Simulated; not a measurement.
# Screening in ZnSnN2 (Pna2_1)

Aim: the electronic dielectric constant of ZnSnN2 (Pna2_1) by perturbation theory, a sum over states and the RPA step of G0W0.

Method: linear response on PBE, plane waves, PAW.

In doubt: the program warns that the response may not be converged on this k-mesh, which bears on dielectric and field responses.

**1. Set-up**

The structure is orthorhombic, space group Pna2_1 (No. 33). The conventional cell has a = 5.854 Å, b = 6.737 Å, c = 5.481 Å, α = 90.00°, β = 90.00°, γ = 90.00°. Zn has 4 N at 2.05 to 2.07 Å nearest. Nearest to Sn lie 4 N at 2.06 to 2.08 Å. N has 2 Zn at 2.05 to 2.07 Å and 2 Sn at 2.07 to 2.08 Å nearest. Nearest to N lie 2 Zn at 2.05 Å and 2 Sn at 2.06 to 2.07 Å. Farther neighbours and most contacts between anions are not listed.

As a file:

```xyz
16
Lattice="5.8543 0.0000 0.0000 0.0000 6.7375 0.0000 0.0000 0.0000 5.4806" Properties=species:S:1:pos:R:3 pbc="T T T"
Zn    3.4134    5.8949    5.4741
Zn    2.4409    0.8426    2.7338
Zn    5.3680    2.5262    2.7338
Zn    0.4863    4.2113    5.4741
Sn    3.4447    2.5270    5.4766
Sn    2.4096    4.2105    2.7363
Sn    5.3368    5.8957    2.7363
Sn    0.5175    0.8418    5.4766
N     3.4095    2.5223    2.0736
N     2.4448    4.2152    4.8139
N     5.3719    5.8910    4.8139
N     0.4824    0.8464    2.0736
N     3.3938    5.9006    2.0473
N     2.4605    0.8369    4.7876
N     5.3876    2.5318    4.7876
N     0.4667    4.2056    2.0473
```

The cell and positions are those that the Materials Project relaxed with its own functionals (PBE, PBE+U or r2SCAN), kept fixed.

**2. Response to a homogeneous field**

ε∞ sets how strongly the crystal screens. Perturbation theory gives it with local fields and without a sum over empty bands.

This step: dielectric response by perturbation theory, PBE, plane waves, PAW; PAW set soft_1.

The input, input.yaml:

```yaml
crystal:
  lattice:
    - [5.8542731, 0.0, 0.0]
    - [0.0, 6.7374542, 0.0]
    - [0.0, 0.0, 5.48058331]
  atoms:
    - { symbol: Zn, position: [0.58306262, 0.87494525, 0.99881237] }
    - { symbol: Zn, position: [0.41693738, 0.12505475, 0.49881237] }
    - { symbol: Zn, position: [0.91693738, 0.37494525, 0.49881237] }
    - { symbol: Zn, position: [0.08306262, 0.62505475, 0.99881237] }
    - { symbol: Sn, position: [0.58840042, 0.37506264, 0.9992746] }
    - { symbol: Sn, position: [0.41159958, 0.62493736, 0.4992746] }
    - { symbol: Sn, position: [0.91159958, 0.87506264, 0.4992746] }
    - { symbol: Sn, position: [0.08840042, 0.12493736, 0.9992746] }
    - { symbol: "N", position: [0.58239595, 0.37436694, 0.37835473] }
    - { symbol: "N", position: [0.41760405, 0.62563306, 0.87835473] }
    - { symbol: "N", position: [0.91760405, 0.87436694, 0.87835473] }
    - { symbol: "N", position: [0.08239595, 0.12563306, 0.37835473] }
    - { symbol: "N", position: [0.57971582, 0.87578583, 0.37355931] }
    - { symbol: "N", position: [0.42028418, 0.12421417, 0.87355931] }
    - { symbol: "N", position: [0.92028418, 0.37578583, 0.87355931] }
    - { symbol: "N", position: [0.07971582, 0.62421417, 0.37355931] }
kpoints:
  mp_grid: { grid: [4, 4, 4] }
hamiltonian:
  xc: pbe
  pseudopotentials: { kind: paw, paw: { folder: soft_1 } }
scf:
  occupations: { method: fixed }
dielectric: {}
```

Command:

```console
$ dft run input.yaml --threads 2 --pin off --max-ram 92160MiB --backend cuda --events-out ev --progress --plain --runs-dir out --devices 1 --max-vram 13GiB
```

Numbers of over 12 decimals in the logs are rounded to 6 here.

What it wrote:

```text
GPUs: using 1 of 1 available (devices: 1).
Engine: dft, x86_64-unknown-linux-gnu
Pseudopotentials: kind: paw
Pseudopotential: Zn, paw, valence charge 12, recommended cutoff 420 eV (normal), soft_1/Zn.paw
Pseudopotential: Sn, paw, valence charge 14, recommended cutoff 420 eV (normal), soft_1/Sn.paw
Pseudopotential: N, paw, valence charge 5, recommended cutoff 420 eV (normal), soft_1/N.paw
Functional definition: PBE
  parameter kappa = 0.804
  parameter beta = 0.066725
  exchange = pbe_x(kappa = kappa, mu = beta*pi^2/3)
  correlation = pbe_c(beta = beta)
device memory: the entry about to start is reckoned to put 3.4 GiB on a device that reports 49.8 GiB free (of which the cap on the GPU budget leaves the run 13.0 GiB)
GPU FFT provider: cuFFT
GPU libraries: cuBLAS 13.8.2, cuFFT 12.4.0, cuSOLVER 12.3.4
Crystal: 16 atoms, lattice volume = 216.170 Å³
Basis set: ecut = 420 eV, 4231 PW (Γ), exchange–correlation on 80×96×80 points (8 copies of the dense FFT grid, shifted against one another)
Bands: 88, of which v1, the nominal top of the filled ones, is band 72 counted from 1 (71 counted from 0)
Symmetry: 4 space group operations
k-points: 36 of 64 (irreducible under 1 space group operation, time reversal used)
Non-local potential: Zn, projectors of the file, l = 0: 2, l = 1: 2, l = 2: 3, l = 3: 1
Non-local potential: Sn, projectors of the file, l = 0: 2, l = 1: 2, l = 2: 2, l = 3: 1
Non-local potential: N, projectors of the file, l = 0: 2, l = 1: 2, l = 2: 1
PAW form: soft (Blöchl's): semilocal exchange-correlation on the pseudo side does not see the compensation charge
PAW one-centre angular grid: Zn, 590 points (default); XC on 64 Gauss nodes
PAW one-centre angular grid: Sn, 590 points (default); XC on 64 Gauss nodes
PAW one-centre angular grid: N, 110 points (default); XC on 64 Gauss nodes
Initial density: superposition of atomic densities (chi_scale 0.1, normalization cell, long waves kept (reshape's long-wave potential 0.01 eV rms))
Initial wavefunctions: pseudopotential atomic-orbital guess
GPU buffer pool allocated for 76800 grid points (all kernels)
GPU transforms: local potential and band sums: pruned to the plane-wave sphere, on 40×45×40
Functional: x = pbe(κ = 0.804, μ = 0.219515), c = pbe(β = 0.066725)
SCF iter   1: F=—  HF=-40449.338112 eV  |F-HF|=—  |Δ(HF+E_count)|=         —  Δρ=8.73e-2  dr2=1.96e1  ethr=3.10e-3  ⟨swp⟩=4.5  Hψ=11839  notcnv=0  defer=486
preconditioner: auto → Resta (q_TF=auto, 2.550 Å⁻¹)  ε∞=4.8  [insulator: Δε(μ)=1.084 eV  Ē_g=15.537 eV  n_scr=64 (ndim 8)  ℏωp=30.3 eV  f_vac=0.000  ε∞_Penn≈4.8]
SCF iter   2: F=—  HF=-40444.475048 eV  |F-HF|=—  |Δ(HF+E_count)|=    4.86e0  Δρ=3.24e-2  dr2=1.50e0  ethr=3.10e-3  ⟨swp⟩=3.0  Hψ=5887  notcnv=0  defer=497
SCF iter   3: F=—  HF=-40444.232675 eV  |F-HF|=—  |Δ(HF+E_count)|=   2.42e-1  Δρ=1.73e-2  dr2=5.17e-1  ethr=1.04e-3  ⟨swp⟩=2.8  Hψ=4196  notcnv=0  defer=497
SCF iter   4: F=—  HF=-40444.233200 eV  |F-HF|=—  |Δ(HF+E_count)|=   5.25e-4  Δρ=1.07e-2  dr2=1.33e-1  ethr=3.59e-4  ⟨swp⟩=2.0  Hψ=4418  notcnv=0  defer=497
SCF iter   5: F=—  HF=-40444.195104 eV  |F-HF|=—  |Δ(HF+E_count)|=   3.81e-2  Δρ=2.35e-3  dr2=8.95e-3  ethr=9.21e-5  ⟨swp⟩=2.0  Hψ=5253  notcnv=0  defer=500
SCF iter   6: F=—  HF=-40444.202141 eV  |F-HF|=—  |Δ(HF+E_count)|=   7.04e-3  Δρ=4.52e-4  dr2=3.81e-4  ethr=6.22e-6  ⟨swp⟩=2.1  Hψ=4783  notcnv=0  defer=502
SCF iter   7: F=—  HF=-40444.202857 eV  |F-HF|=—  |Δ(HF+E_count)|=   7.16e-4  Δρ=2.83e-4  dr2=1.43e-4  ethr=2.64e-7  ⟨swp⟩=2.0  Hψ=5428  notcnv=0  defer=498
SCF iter   8: F=—  HF=-40444.202334 eV  |F-HF|=—  |Δ(HF+E_count)|=   5.23e-4  Δρ=1.12e-4  dr2=2.69e-5  ethr=9.92e-8  ⟨swp⟩=2.0  Hψ=4725  notcnv=0  defer=412
SCF iter   9: F=—  HF=-40444.202331 eV  |F-HF|=—  |Δ(HF+E_count)|=   2.79e-6  Δρ=6.86e-5  dr2=1.07e-5  ethr=1.87e-8  ⟨swp⟩=2.0  Hψ=4725  notcnv=0  defer=315
SCF iter  10: F=—  HF=-40444.202714 eV  |F-HF|=—  |Δ(HF+E_count)|=   3.83e-4  Δρ=1.87e-5  dr2=5.60e-7  ethr=7.44e-9  ⟨swp⟩=2.0  Hψ=3479  notcnv=0  defer=315
SCF iter  11: F=—  HF=-40444.202714 eV  |F-HF|=—  |Δ(HF+E_count)|=   3.32e-7  Δρ=2.71e-6  dr2=1.43e-8  ethr=3.89e-10  ⟨swp⟩=2.0  Hψ=4633  notcnv=0  defer=315
SCF iter  12: F=—  HF=-40444.202714 eV  |F-HF|=—  |Δ(HF+E_count)|=   1.93e-8  Δρ=1.08e-6  dr2=2.35e-9  ethr=9.90e-12  ⟨swp⟩=2.0  Hψ=4725  notcnv=0  defer=315
SCF iter  13: F=—  HF=-40444.202714 eV  |F-HF|=—  |Δ(HF+E_count)|=  1.09e-10  Δρ=5.03e-7  dr2=3.35e-10  ethr=1.64e-12  ⟨swp⟩=2.0  Hψ=4689  notcnv=0  defer=315
SCF iter  14: F=-40444.202714 eV  HF=-40444.202714 eV  |F-HF|=1.46e-11  |Δ(HF+E_count)|=  5.82e-11  Δρ=1.71e-7  dr2=3.83e-11  ethr=1.00e-12  ⟨swp⟩=12.2  Hψ=13839  notcnv=0
SCF 1 converged in 14 iterations: F = -40444.202714 eV  dr2 = 3.83e-11
  greatest PAW one-centre occupation: 0.993 electrons in one spin orbital (limit 2), on the Sn atom at site 7 (counted from 0), in its partial waves of l = 2
the response reads at least the filled bands of the reference SCF and the lowest empty band at each k-point, and that SCF's band table does not vouch for those bands. The notice of the band table in this run's record says why
device memory: the entry about to start is reckoned to put 0.1 GiB (of the 0.3 GiB reckoned in all, the device holds 0.2 GiB already) on a device that reports 49.7 GiB free (of which the cap on the GPU budget leaves the run 12.8 GiB)
device memory: the entry about to start is reckoned to put 3.1 GiB (of the 3.3 GiB reckoned in all, the device holds 0.2 GiB already) on a device that reports 49.7 GiB free (of which the cap on the GPU budget leaves the run 12.8 GiB)
DFPT response loops at Γ: preconditioner auto → Resta (q_TF=auto, 2.550 Å⁻¹)  ε∞=17.2 (no band partly filled); β = 1.00, the filter's whole step (`scf.mixing.beta` (0.50) is not read by the response loops at its default; to damp them type it under 1.00, their step now; it binds the ground state too); Broyden in place of MSR1
── the response to a field inside a basis, on 10×10×12 k-points: an SCF that follows is theirs, and a resumed run solves both again ──
device memory: the entry about to start is reckoned to put 1.7 GiB on a device that reports 47.0 GiB free (of which the cap on the GPU budget leaves the run 12.7 GiB)
GPU FFT provider: cuFFT
GPU libraries: cuBLAS 13.8.2, cuFFT 12.4.0, cuSOLVER 12.3.4
Bands: 73, of which v1, the nominal top of the filled ones, is band 72 counted from 1 (71 counted from 0)
k-points: 150 of 1200 (time reversal used)
Initial density: handed on by an earlier stage of this run
Initial wavefunctions: pseudopotential atomic-orbital guess (no wavefunctions were taken with the density)
GPU buffer pool allocated for 76800 grid points (all kernels)
GPU transforms: band sums: pruned to the plane-wave sphere, on 40×45×40
Eigensolver: Dense (150 Hₖ)
SCF iter   1: F=—  HF=-40444.027145 eV  |F-HF|=—  |Δ(HF+E_count)|=         —  Δρ=4.99e-4  dr2=1.53e-4  ethr=1.00e-1
preconditioner: auto → Resta (q_TF=auto, 2.550 Å⁻¹)  ε∞=7.1  [insulator: Δε(μ)=0.573 eV  Ē_g=12.272 eV  n_scr=64 (ndim 8)  ℏωp=30.3 eV  f_vac=0.009  ε∞_Penn≈7.1]
SCF iter   2: F=—  HF=-40444.027157 eV  |F-HF|=—  |Δ(HF+E_count)|=   1.11e-5  Δρ=3.33e-4  dr2=9.24e-5  ethr=1.06e-7
SCF iter   3: F=—  HF=-40444.027179 eV  |F-HF|=—  |Δ(HF+E_count)|=   2.22e-5  Δρ=1.35e-4  dr2=1.68e-5  ethr=6.42e-8
SCF iter   4: F=—  HF=-40444.027168 eV  |F-HF|=—  |Δ(HF+E_count)|=   1.08e-5  Δρ=3.02e-5  dr2=1.88e-6  ethr=1.17e-8
SCF iter   5: F=—  HF=-40444.027168 eV  |F-HF|=—  |Δ(HF+E_count)|=   2.52e-7  Δρ=1.44e-5  dr2=2.77e-7  ethr=1.31e-9
SCF iter   6: F=-40444.027168 eV  HF=-40444.027168 eV  |F-HF|=5.38e-10  |Δ(HF+E_count)|=   1.40e-7  Δρ=4.45e-6  dr2=6.30e-8  ethr=1.92e-10
SCF 1 converged in 6 iterations: F = -40444.027168 eV  dr2 = 6.30e-8
  greatest PAW one-centre occupation: 0.992 electrons in one spin orbital (limit 2), on the Sn atom at site 4 (counted from 0), in its partial waves of l = 2
device memory: the entry about to start is reckoned to put 0.1 GiB (of the 1.3 GiB reckoned in all, the device holds 1.2 GiB already) on a device that reports 44.0 GiB free (of which the cap on the GPU budget leaves the run 11.7 GiB)
device memory: the entry about to start is reckoned to put 9.3 GiB (of the 9.4 GiB reckoned in all, the device holds 0.1 GiB already) on a device that reports 45.6 GiB free (of which the cap on the GPU budget leaves the run 12.5 GiB)
DFPT response loops at Γ: preconditioner auto → Resta (q_TF=auto, 2.550 Å⁻¹)  ε∞=10.2 (no band partly filled); β = 1.00, the filter's whole step (`scf.mixing.beta` (0.50) is not read by the response loops at its default; to damp them type it under 1.00, their step now; it binds the ground state too); Broyden in place of MSR1
WARN: field response: inside a basis, on 10×10×12 points, no mesh in reach settles it: take ε∞, Z* and everything formed from them with what they may err, as stated (eps_inf_uncertainty, zstar_uncertainty_e), and compare with field_mesh: kpoints on a denser kpoints.mp_grid
SCF converged after 14 iterations
Free energy (F): -40444.202714 eV
Harris-Foulkes:  -40444.202714 eV  (|F-HF|=1.46e-11)
Internal energy: -40444.202714 eV  (E = F + TS)
E sigma→0 (E₀):  -40444.202714 eV
Fermi energy:    9.807700 eV
--- Per-component energies (eV) ---
  E_band       = -1.429839
  E_kinetic    = 2284.338609
  E_local      = -12746.164483  (includes V_loc(G=0)·N_el)
  E_nonlocal   = 4152.619092
  E_hartree    = 5291.964705
  E_xc         = -1287.214139
  E_vxc        = -1121.590938  (∫ρ·V_xc dr)
  E_paw        = -26105.870855  (= ΣΔE_a)
  E_vpaw       = -3154.568230  (= ΣTr[D̂ρ^β])
  E_aug_tail   = 0.007034  (compensation charges beyond the density's cutoff)
  E_ewald      = -12033.882677
  E_smearing   = -0.000000  (= −TS)
  E_closure    = -0.000000  (closes the sum)
  Σ components = -40444.202714   (vs F -40444.202714, Δ=0.00e0)
--- Band table (eV; the first three rows and the last of 36) ---
  k-point 0: bands = [... 68 lower, 9.0266, 9.7293, 9.7684, 9.8077, 10.0116, 12.6111, 13.4936, 14.1075, ... 12 higher]
  k-point 1: bands = [... 68 lower, 9.0740, 9.1117, 9.6363, 9.6691, 11.3649, 12.6066, 12.9409, 14.0277, ... 12 higher]
  k-point 2: bands = [... 68 lower, 9.3293, 9.3293, 9.3627, 9.3627, 12.3586, 12.3586, 13.2023, 13.2023, ... 12 higher]
  k-point 35: bands = [... 68 lower, 8.4640, 8.4640, 8.6542, 8.6542, 13.4802, 13.4802, 13.5092, 13.5092, ... 12 higher]
--- Dielectric response (ions clamped): 3 representative field directions + reference, inside a basis on a mesh of 1200 k-points (Σ response iterations 21) ---
  ε∞ (high-frequency dielectric tensor):
        8.910648    -0.000000     0.000000
       -0.000000     8.939382    -0.000000
        0.000000    -0.000000     9.192488
  Born effective charges Z* (e; rows j = field, columns β = displacement):
    site 0:
         2.02349   -0.14391    0.05879
         0.06692    2.13762   -0.15555
        -0.10300    0.11710    2.18058
    site 1:
         2.02349   -0.14391   -0.05879
         0.06692    2.13762    0.15555
         0.10300   -0.11710    2.18058
    site 2:
         2.02349    0.14391   -0.05879
        -0.06692    2.13762   -0.15555
         0.10300    0.11710    2.18058
    site 3:
         2.02349    0.14391    0.05879
        -0.06692    2.13762    0.15555
        -0.10300   -0.11710    2.18058
    site 4:
         3.34486    0.26793   -0.04400
        -0.18540    3.13294    0.29888
         0.17664   -0.24281    3.49948
    site 5:
         3.34486    0.26793    0.04400
        -0.18540    3.13294   -0.29888
        -0.17664    0.24281    3.49948
    site 6:
         3.34486   -0.26793    0.04400
         0.18540    3.13294    0.29888
        -0.17664   -0.24281    3.49948
    site 7:
         3.34486   -0.26793   -0.04400
         0.18540    3.13294   -0.29888
         0.17664    0.24281    3.49948
    site 8:
        -2.44046    0.01876    0.07585
         0.16508   -2.63108   -0.22594
         0.10813   -0.21890   -3.08563
    site 9:
        -2.44046    0.01876   -0.07585
         0.16508   -2.63108    0.22594
        -0.10813    0.21890   -3.08563
    site 10:
        -2.44046   -0.01876   -0.07585
        -0.16508   -2.63108   -0.22594
        -0.10813   -0.21890   -3.08563
    site 11:
        -2.44046   -0.01876    0.07585
        -0.16508   -2.63108    0.22594
         0.10813    0.21890   -3.08563
    site 12:
        -2.92789   -0.20085   -0.00788
        -0.28937   -2.63949    0.06336
         0.01944    0.04482   -2.59443
    site 13:
        -2.92789   -0.20085    0.00788
        -0.28937   -2.63949   -0.06336
        -0.01944   -0.04482   -2.59443
    site 14:
        -2.92789    0.20085    0.00788
         0.28937   -2.63949    0.06336
        -0.01944    0.04482   -2.59443
    site 15:
        -2.92789    0.20085   -0.00788
         0.28937   -2.63949   -0.06336
         0.01944   -0.04482   -2.59443
  Z* charge neutrality: 8.757e-2 e pre-enforcement
  solved inside a basis spanned on kpoints, on 10×10×12 k-points, which do not settle them: ε∞ is read to err by 7.7e0, Z* by 3.3e0 e (field_mesh: kpoints solves on kpoints); Z* is corrected for what the basis lacks
```

Run time: 2.8 min. Hardware: 1 × NVIDIA H100 80GB HBM3 (shared by 6 runs) with 2 threads of AMD EPYC 7R13 (Zen 3), shared host; peak memory 11 GiB; 4.7 min of CPU time.

In the SCF lines HF is the Harris–Foulkes energy and dr2 the Hartree energy of the density residual, in eV; the loop may stop once dr2 is under the threshold and the program's other checks hold. Hψ counts applications of the Hamiltonian.

This step gave:

```yaml
stated_error_of_eps_infinity: 7.7
```

One over ε∞ averages 0.11, well under the quarter of exact exchange in PBE0, which by this rule of thumb may open the gap too far.

High-frequency dielectric tensor:

```
8.91 0.00 0.00
0.00 8.94 0.00
0.00 0.00 9.19
```

Born effective charge (e), principal values of the symmetric part by kind of site:

| atom | atoms with these values | low | middle | high | mean |
| --- | --- | --- | --- | --- | --- |
| Zn1 | 4 | 2.01 | 2.15 | 2.19 | 2.11 |
| Sn5 | 4 | 3.12 | 3.32 | 3.53 | 3.33 |
| N9 | 4 | -3.20 | -2.56 | -2.40 | -2.72 |
| N13 | 4 | -3.07 | -2.61 | -2.48 | -2.72 |

In full for Sn5:

```
 3.34  0.27 -0.04
-0.19  3.13  0.30
 0.18 -0.24  3.50
```

[end of part 1 of 2]

[Paths, hosts, dates, memory and timing lines, banners, echoed tables and standing remarks are left out of the program output.]

[Logs are printed without paths, hosts, clocks, repeated set-up lines and the standing remarks that a program may print on its own settings, such as how far it seeks lower states.]

[Runs of the session that timed out or met a known fault of the program may be left out.]

[Cells called generated may have been cut or substituted from an entry of the Crystallography Open Database or the Materials Project.]

[Hosts, paths, dates, database ids (printed as entryN), source tags and the programs' standing remarks are cut or masked in the printed files.]
